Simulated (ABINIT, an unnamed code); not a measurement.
# Pt (Fm-3m): phonons and their coupling to the electrons, part 2 of 6

Aim: phonons of metallic Pt (Fm-3m) and how strongly they couple to the electrons.

ABINIT 10.8.3; DFT PBE, scalar-relativistic, plane waves, PseudoDojo norm-conserving pseudopotentials.

So far. Step 3 (Relaxing the cell and atoms): The volume changes by +3.7 % in this run and stands +3.7 % from the first cell. Step 4 (Ground state): The cell stands at -0.78 GPa: the relaxation ran with a smoothed and higher cutoff, and the difference is a stress of the finite basis. The relaxed cell has a = 3.970 Å (conventional setting).

## (5) Zone-centre response

At q = 0 one unit cell holds all displacements. The response is solved for single atoms along the cell's directions, and symmetry skips those that follow from others. The crystal is treated as a metal, which screens a static field, so no field response is asked.

The input, dfpt_gamma.abi:

```

# common to the responses
getwfk_filepath "gso_WFK"
kptopt 2
nqpt 1
qpt 0.0 0.0 0.0
asr 0
chneut 0

# displacements
rfphon 1
rfatpol 1 1
rfdir 1 1 1
tolvrs 1.0d-10
prtwf 0
prtpot 1

# basis, mesh and filling
ecut 38.0
ngkpt 12 12 12
nshiftk 1
shiftk 0.0 0.0 0.0
istwfk *1
occopt 7
tsmear 0.01
nband 15
nstep 100
diemac 1000000.0
prtebands 0
prtgsr 0

# cell and atoms
acell 5.304318594 5.304318594 5.304318594
rprim 
    0.0 0.7071067812 0.7071067812
    0.7071067812 0.0 0.7071067812
    0.7071067812 0.7071067812 0.0
ntypat 1
znucl 78
natom 1
typat 1
xred 
    0.0 0.0 0.0
pp_dirpath "./pseudo"
pseudos "Pt.upf"
```

Command:

```bash
> OMP_NUM_THREADS=1 mpirun -n 8 abinit dfpt_gamma.abi > dfpt_gamma.log
```

Numbers of over 12 decimals in the logs are rounded to 6 here.

dfpt_gamma.abo, the main output file:

```text
[banners, grids, parts of the stress and lines that vanish by symmetry left out]
- input  file    -> dfpt_gamma.abi
- output file    -> dfpt_gamma.abo
- root for input  files -> dfpt_gammai
- root for output files -> dfpt_gammao

 Symmetries : space group Fm -3 m (#225); Bravais cF (face-center cubic)
================================================================================
 Values of the parameters that define the memory need of the present run (RF).
     intxc =       0      iscf =       7    lmnmax =       8     lnmax =       8
     mgfft =      30  mpssoang =       4    mqgrid =    3001     natom =       1
  nloc_mem =       1    nspden =       1   nspinor =       1    nsppol =       1
      nsym =      48    n1xccc =    2501    ntypat =       1    occopt =       7
   xclevel =       2
-    mband =          15        mffmem =           1         mkmem =         109
-   mkqmem =         109        mk1mem =         109           mpw =        1243
      nfft =       27000          nkpt =         868
- my_mband =          15
================================================================================
================================================================================

--------------------------------------------------------------------------------
------------- Echo of variables that govern the present computation ------------
--------------------------------------------------------------------------------
-
- outvars: echo of selected default values
-   iomode0 =  0 , fftalg0 =312 , wfoptalg0 =  0
-
- outvars: echo of global parameters not present in the input file
-  max_nthreads =    1
-
 -outvars: echo values of preprocessed input variables --------
            acell      5.3043185940E+00  5.3043185940E+00  5.3043185940E+00 Bohr
              amu      1.95080000E+02
              asr           0
           chneut           0
             ecut      3.80000000E+01 Hartree
-          fftalg         312
           istwfk        1    0    0    0    0    0    1    0    0    0
                         0    0    0    0    0    0    0    0    0    0
                         0    0    0    0    0    0    0    0    0    0
                         0    0    0    0    0    0    0    0    0    0
                         0    0    0    0    0    0    0    0    0    0
                       outvar_i_n : Printing only first  50 k-points.
              ixc     -101130
              kpt      0.00000000E+00  0.00000000E+00  0.00000000E+00
                       8.33333333E-02  0.00000000E+00  0.00000000E+00
                       1.66666667E-01  0.00000000E+00  0.00000000E+00
                       2.50000000E-01  0.00000000E+00  0.00000000E+00
                       [...]
                       outvar_i_n : Printing only first  50 k-points.
           kptopt           2
         kptrlatt       12    0    0      0   12    0      0    0   12
          kptrlen      6.36518231E+01
P           mkmem         109
P          mkqmem         109
P          mk1mem         109
            natom           1
            nband          15
           nbdbuf           2
            ngfft          30      30      30
             nkpt         868
             nqpt           1
            nstep         100
             nsym          48
           ntypat           1
              occ      2.000000  2.000000  2.000000  2.000000  2.000000  2.000000
                       2.000000  2.000000  2.000000  0.000000  0.000000  0.000000
                       0.000000  0.000000  0.000000
                       2.000000  2.000000  2.000000  2.000000  2.000000  2.000000
                       [...]
                       prtocc : prtvol=0, do not print more k-points.
           occopt           7
        optdriver           1
        prtebands           0
           prtgsr           0
           prtpot           1
            prtwf           0
           rfphon           1
            rprim      0.0000000000E+00  7.0710678120E-01  7.0710678120E-01
                       7.0710678120E-01  0.0000000000E+00  7.0710678120E-01
                       7.0710678120E-01  7.0710678120E-01  0.0000000000E+00
          spgroup         225
           symrel      1  0  0   0  1  0   0  0  1      -1  0  0   0 -1  0   0  0 -1
                       0 -1  1   0 -1  0   1 -1  0       0  1 -1   0  1  0  -1  1  0
                      -1  0  0  -1  0  1  -1  1  0       1  0  0   1  0 -1   1 -1  0
                       0  1 -1   1  0 -1   0  0 -1       0 -1  1  -1  0  1   0  0  1
                       [...]
           tolvrs      1.00000000E-10
            typat      1
              wtk        0.00058    0.00116    0.00116    0.00116    0.00116    0.00116
                         0.00058    0.00116    0.00116    0.00116    0.00116    0.00116
                         0.00116    0.00116    0.00116    0.00116    0.00116    0.00116
                         0.00116    0.00116    0.00116    0.00116    0.00116    0.00116
                       [...]
                       outvars : Printing only first  50 k-points.
            znucl       78.00000

================================================================================

 chkinp: Checking input parameters for consistency.

================================================================================
== DATASET  1 ==================================================================
-   mpi_nproc: 8, omp_nthreads: 1 (-1 if OMP is not activated)

--- !DatasetInfo
iteration_state: {dtset: 1, }
dimensions: {natom: 1, nkpt: 868, mband: 15, nsppol: 1, nspinor: 1, nspden: 1, mpw: 1243, }
cutoff_energies: {ecut:  38.0, pawecutdg:  -1.0, }
electrons: {nelect:   1.80000000E+01, charge:   0.00000000E+00, occopt:   7.00000000E+00, tsmear:   1.00000000E-02, }
meta: {optdriver: 1, rfphon: 1, }
...

 mkfilename: getwfk from: gso_WFK

 Real(R)+Recip(G) space primitive vectors, cartesian coordinates (Bohr,Bohr^-1):
 R(1)=  0.0000000  3.7507196  3.7507196  G(1)= -0.1333078  0.1333078  0.1333078
 R(2)=  3.7507196  0.0000000  3.7507196  G(2)=  0.1333078 -0.1333078  0.1333078
 R(3)=  3.7507196  3.7507196  0.0000000  G(3)=  0.1333078  0.1333078 -0.1333078
 Unit cell volume ucvol=  1.0552948E+02 bohr^3
 Angles (23,13,12)=  6.00000000E+01  6.00000000E+01  6.00000000E+01 degrees
 setup1 : take into account q-point for computing boxcut.

 getcut: wavevector=  0.0000  0.0000  0.0000  ngfft=  30  30  30
         ecut(hartree)=     38.000   => boxcut(ratio)=   2.04041

--- Pseudopotential description ------------------------------------------------
- pspini: atom type   1  psp file is ./pseudo/Pt.upf

   4.77721329E+02                                ecore*ucvol(ha*bohr**3)
--------------------------------------------------------------------------------

 ==>  initialize data related to q vector <==

 The list of irreducible perturbations for this q vector is:
    1)    idir= 1    ipert=   1

================================================================================

 The perturbation idir=   2  ipert=   1 is
 symmetric of a previously calculated perturbation.
 So, its SCF calculation is not needed.

 The perturbation idir=   3  ipert=   1 is
 symmetric of a previously calculated perturbation.
 So, its SCF calculation is not needed.

--------------------------------------------------------------------------------
 Perturbation wavevector (in red.coord.)   0.000000  0.000000  0.000000
 Perturbation : displacement of atom   1   along direction   1
 Found     4 symmetries that leave the perturbation invariant.
 symkpt : the number of k-points, thanks to the symmetries,
 is reduced to   280 .

--------------------------------------------------------------------------------

--------------------------------------------------------------------------------

 dfpt_looppert : total number of electrons, from k and k+q
  fully or partially occupied states are    1.800000E+01 and    1.800000E+01.
 Initialisation of the first-order wave-functions :
  ireadwf=   0

--- !BeginCycle
iteration_state: {dtset: 1, }
solver: {iscf: 7, nstep: 100, nline: 4, wfoptalg: 0, }
tolerances: {tolvrs: 1.00E-10, }
...

     iter   2DEtotal(Ha)        deltaE(Ha) residm    vres2
-ETOT  1  0.863999     -3.340E+03 1.238E+01 5.052E+02
 ETOT  2  7.72841322458362E-03 -8.563E-01 3.001E-01 1.818E+01
 ETOT  3 -5.21779319399229E-04 -8.250E-03 1.373E-03 6.333E-01
 ETOT  4 -7.81653877140798E-04 -2.599E-04 2.988E-04 4.055E-03
 ETOT  5 -7.83493927713153E-04 -1.840E-06 2.542E-05 3.078E-05
 ETOT  6 -7.83497575241654E-04 -3.648E-09 5.904E-06 8.012E-06
 ETOT  7 -7.83501346916182E-04 -3.772E-09 5.227E-07 2.394E-07
 ETOT  8 -7.83501496528061E-04 -1.496E-10 1.256E-07 3.089E-10
 ETOT  9 -7.83501522448660E-04 -2.592E-11 1.120E-08 3.630E-12

 At SCF step    9       vres2   =  3.63E-12 < tolvrs=  1.00E-10 =>converged.
================================================================================

 ----iterations are completed or convergence reached----

 Mean square residual over all n,k,spin=   30.781E-13; max=  11.201E-09

 Thirteen components of 2nd-order total energy (hartree) are
 1,2,3: 0th-order hamiltonian combined with 1st-order wavefunctions
     kin0=   2.81040706E+03 eigvalue=   6.10027841E+01  local=  -1.66368658E+03
 4,5,6: 1st-order hamiltonian combined with 1st and 0th-order wfs
 loc psp =  -4.35251765E+03  Hartree=   1.00559664E+03     xc=  -1.86306909E+02
 note that "loc psp" includes a xc core correction that could be resolved
 7,8,9: eventually, occupation + non-local contributions
    edocc=   2.86376293E+02     enl0=   1.02706749E+03   enl1=  -2.32839591E+03
 1-9 gives the relaxation energy (to be shifted if some occ is /=2.0)
   erelax=  -3.34045678E+03
 10,11,12 Non-relaxation  contributions : frozen-wavefunctions and Ewald
 fr.local=   2.15756459E+03 fr.nonlo=   1.16419752E+03  Ewald=   0.00000000E+00
 13,14 Frozen wf xc core corrections (1) and (2)
 frxc 1  =  -2.96043440E+02  frxc 2 =   3.14737326E+02
 Resulting in :
 2DEtotal=   -0.7835015224E-03 Ha. Also 2DEtotal=   -0.213201625517E-01 eV
    (2DErelax=   -3.3404567812E+03 Ha. 2DEnonrelax=    3.3404559977E+03 Ha)
    (  non-var. 2DEtotal :   -7.8310277587E-04 Ha)

================================================================================

 ---- first-order wavefunction calculations are completed ----

 ==> Compute Derivative Database <==

  2nd-order matrix (non-cartesian coordinates, masses not included,
   asr not included )
     j1       j2             matrix element
  dir pert dir pert     real part     imaginary part

   1    1   1    1        -0.0007831033         0.0000000000
   1    1   2    1        -0.0003915516         0.0000000000
   1    1   3    1        -0.0003915516         0.0000000000
   1    1   2    3         0.0000000000         0.0000000000
   1    1   3    3         0.0000000000         0.0000000000

   2    1   1    1        -0.0003915516         0.0000000000
   2    1   2    1        -0.0007831033         0.0000000000
   2    1   3    1        -0.0003915516         0.0000000000
   2    1   1    3         0.0000000000         0.0000000000
   2    1   3    3         0.0000000000         0.0000000000

   3    1   1    1        -0.0003915516         0.0000000000
   3    1   2    1        -0.0003915516         0.0000000000
   3    1   3    1        -0.0007831033         0.0000000000
   3    1   1    3         0.0000000000         0.0000000000
   3    1   2    3         0.0000000000         0.0000000000

   1    3   2    1         0.0000000000         0.0000000000
   1    3   3    1         0.0000000000         0.0000000000

   2    3   1    1         0.0000000000         0.0000000000
   2    3   3    1         0.0000000000         0.0000000000

   3    3   1    1         0.0000000000         0.0000000000
   3    3   2    1         0.0000000000         0.0000000000

  Dynamical matrix, in cartesian coordinates,
   if specified in the inputs, asr has been imposed
     j1       j2             matrix element
  dir pert dir pert     real part    imaginary part

   1    1   1    1        -0.0000278330         0.0000000000
   1    1   2    1         0.0000000000         0.0000000000
   1    1   3    1        -0.0000000000         0.0000000000

   2    1   1    1        -0.0000000000         0.0000000000
   2    1   2    1        -0.0000278330         0.0000000000
   2    1   3    1         0.0000000000         0.0000000000

   3    1   1    1        -0.0000000000         0.0000000000
   3    1   2    1         0.0000000000         0.0000000000
   3    1   3    1        -0.0000278330         0.0000000000

  Phonon wavevector (reduced coordinates) :  0.00000  0.00000  0.00000
 Phonon energies in Hartree :
  -8.846948E-06 -8.846948E-06 -8.846948E-06
 Phonon frequencies in cm-1    :
- -1.941681E+00 -1.941681E+00 -1.941681E+00

== END DATASET(S) ==============================================================
================================================================================

 -outvars: echo values of variables after computation
            acell      5.3043185940E+00  5.3043185940E+00  5.3043185940E+00 Bohr
           etotal     -7.8350152245E-04
            fcart      0.0000000000E+00  0.0000000000E+00  0.0000000000E+00
           strten      0.0000000000E+00  0.0000000000E+00  0.0000000000E+00
================================================================================
```

With one atom there are acoustic modes alone, which should vanish; they come out at 1.94 cm⁻¹ in size, the error that the sum rule removes later.

## (6) Phonons on a q mesh

Linear response treats each wavevector of the 4×4×4 mesh in the unit cell; the first-order potentials are kept for the electron-phonon matrix elements.

The input, dfpt_q.abi:

```
ndtset 7

# wavevectors
qpt1 0.25 0.0 0.0
qpt2 0.5 0.0 0.0
qpt3 0.25 0.25 0.0
qpt4 0.5 0.25 0.0
qpt5 -0.25 0.25 0.0
qpt6 0.5 0.5 0.0
qpt7 -0.25 0.5 0.25

# displacements
getwfk_filepath "gso_WFK"
getwfq_filepath "gso_WFK"
kptopt 3
nqpt 1
rfphon 1
rfatpol 1 1
rfdir 1 1 1
tolvrs 1.0d-10
prtwf 0
prtpot 1

# basis, mesh and filling
ecut 38.0
ngkpt 12 12 12
nshiftk 1
shiftk 0.0 0.0 0.0
istwfk *1
occopt 7
tsmear 0.01
nband 15
nstep 100
diemac 1000000.0
prtebands 0
prtgsr 0

# cell and atoms
acell 5.304318594 5.304318594 5.304318594
rprim 
    0.0 0.7071067812 0.7071067812
    0.7071067812 0.0 0.7071067812
    0.7071067812 0.7071067812 0.0
ntypat 1
znucl 78
natom 1
typat 1
xred 
    0.0 0.0 0.0
pp_dirpath "./pseudo"
pseudos "Pt.upf"
```

Command:

```bash
> OMP_NUM_THREADS=1 mpirun -n 8 abinit dfpt_q.abi > dfpt_q.log
```

dfpt_q.abo, the main output file:

```text
[banners, grids, parts of the stress and lines that vanish by symmetry left out]
- input  file    -> dfpt_q.abi
- output file    -> dfpt_q.abo
- root for input  files -> dfpt_qi
[...]
DATASET    1 : space group Fm -3 m (#225); Bravais cF (face-center cubic)
[...]
nfft =       27000          nkpt =        1728
[...]
DATASET    2 : space group Fm -3 m (#225); Bravais cF (face-center cubic)
[...]
nfft =       27000          nkpt =        1728
[...]
DATASET    3 : space group Fm -3 m (#225); Bravais cF (face-center cubic)
[...]
nfft =       27000          nkpt =        1728
[...]
DATASET    4 : space group Fm -3 m (#225); Bravais cF (face-center cubic)
[...]
nfft =       27000          nkpt =        1728
[...]
DATASET    5 : space group Fm -3 m (#225); Bravais cF (face-center cubic)
[...]
nfft =       27000          nkpt =        1728
[...]
DATASET    6 : space group Fm -3 m (#225); Bravais cF (face-center cubic)
[...]
nfft =       27000          nkpt =        1728
[...]
DATASET    7 : space group Fm -3 m (#225); Bravais cF (face-center cubic)
[...]
nfft =       27000          nkpt =        1728
[...]
== DATASET  1 ==================================================================
[...]
cutoff_energies: {ecut:  38.0, pawecutdg:  -1.0, }
[...]
Perturbation : displacement of atom   1   along direction   1
[...]
-ETOT  1   4.876495     -4.034E+03 1.441E+01 3.927E+04
 ETOT  2   39.248064018265      3.437E+01 8.636E-02 7.723E+05
 ETOT  3   3.265322     -3.598E+01 6.068E-03 1.728E+04
 ETOT  4   2.408075     -8.572E-01 1.341E-04 2.479E+00
 ETOT  5   2.407664     -4.108E-04 5.058E-06 1.117E+00
[...]
At SCF step   13       vres2   =  1.38E-11 < tolvrs=  1.00E-10 =>converged.
[...]
Perturbation : displacement of atom   1   along direction   2
[...]
-ETOT  1   1.422093     -3.364E+03 1.250E+01 4.897E+02
[...]
At SCF step   12       vres2   =  1.33E-12 < tolvrs=  1.00E-10 =>converged.
[...]
Phonon wavevector (reduced coordinates) :  0.25000  0.00000  0.00000
 Phonon energies in Hartree :
[...]
Phonon frequencies in cm-1    :
-  5.158870E+01  5.158870E+01  1.267046E+02
[...]
== DATASET  2 ==================================================================
[...]
cutoff_energies: {ecut:  38.0, pawecutdg:  -1.0, }
[...]
- 78.00000  18.00000  171031                  znucl, zion, pspdat
[...]
Perturbation : displacement of atom   1   along direction   1
[...]
-ETOT  1   4.061206     -3.664E+03 1.176E+01 2.435E+02
[...]
At SCF step   12       vres2   =  3.24E-13 < tolvrs=  1.00E-10 =>converged.
[...]
Perturbation : displacement of atom   1   along direction   2
[...]
-ETOT  1   5.093802     -3.765E+03 1.384E+01 1.396E+02
[...]
ETOT  9   4.336397     -3.774E-11 3.323E-13 1.267E-09
 ETOT 10   4.336397      5.912E-11 1.099E-14 1.731E-11
 At SCF step   10       vres2   =  1.73E-11 < tolvrs=  1.00E-10 =>converged.
[...]
Phonon wavevector (reduced coordinates) : -0.25000  0.50000  0.25000
 Phonon energies in Hartree :
[...]
Phonon frequencies in cm-1    :
-  1.026980E+02  1.444867E+02  1.444867E+02
[...]
fcart7     0.0000000000E+00  0.0000000000E+00  0.0000000000E+00
       
================================================================================
```

This step gave:

* lowest mode on the q mesh (acoustic ones at the zone centre apart): 51.59 cm⁻¹

Frequencies (cm⁻¹) before the sum rule at the irreducible wavevectors but Γ, which is solved apart; negative means imaginary. Frequencies by wavevector:

```csv
q (fractions),star,mode 1,mode 2,mode 3
0.25 0 0,8,51.59,51.59,126.7
0.5 0 0,4,87.43,87.43,184.3
0.25 0.25 0,6,74.38,74.38,130.3
0.5 0.25 0,24,101.3,107.9,167.2
-0.25 0.25 0,12,72.6,107.2,157.3
0.5 0.5 0,3,120.1,120.1,178.7
-0.25 0.5 0.25,6,102.7,144.5,144.5
```

[end of part 2 of 6]

[Host names and launcher messages were left out of these logs when they were recorded.]

[Logs are printed without paths, hosts, clocks, repeated set-up lines and the standing remarks that a program may print on its own settings, such as how far it seeks lower states.]

[Hosts, paths, dates, database ids (printed as entryN), source tags and the programs' standing remarks are cut or masked in the printed files.]
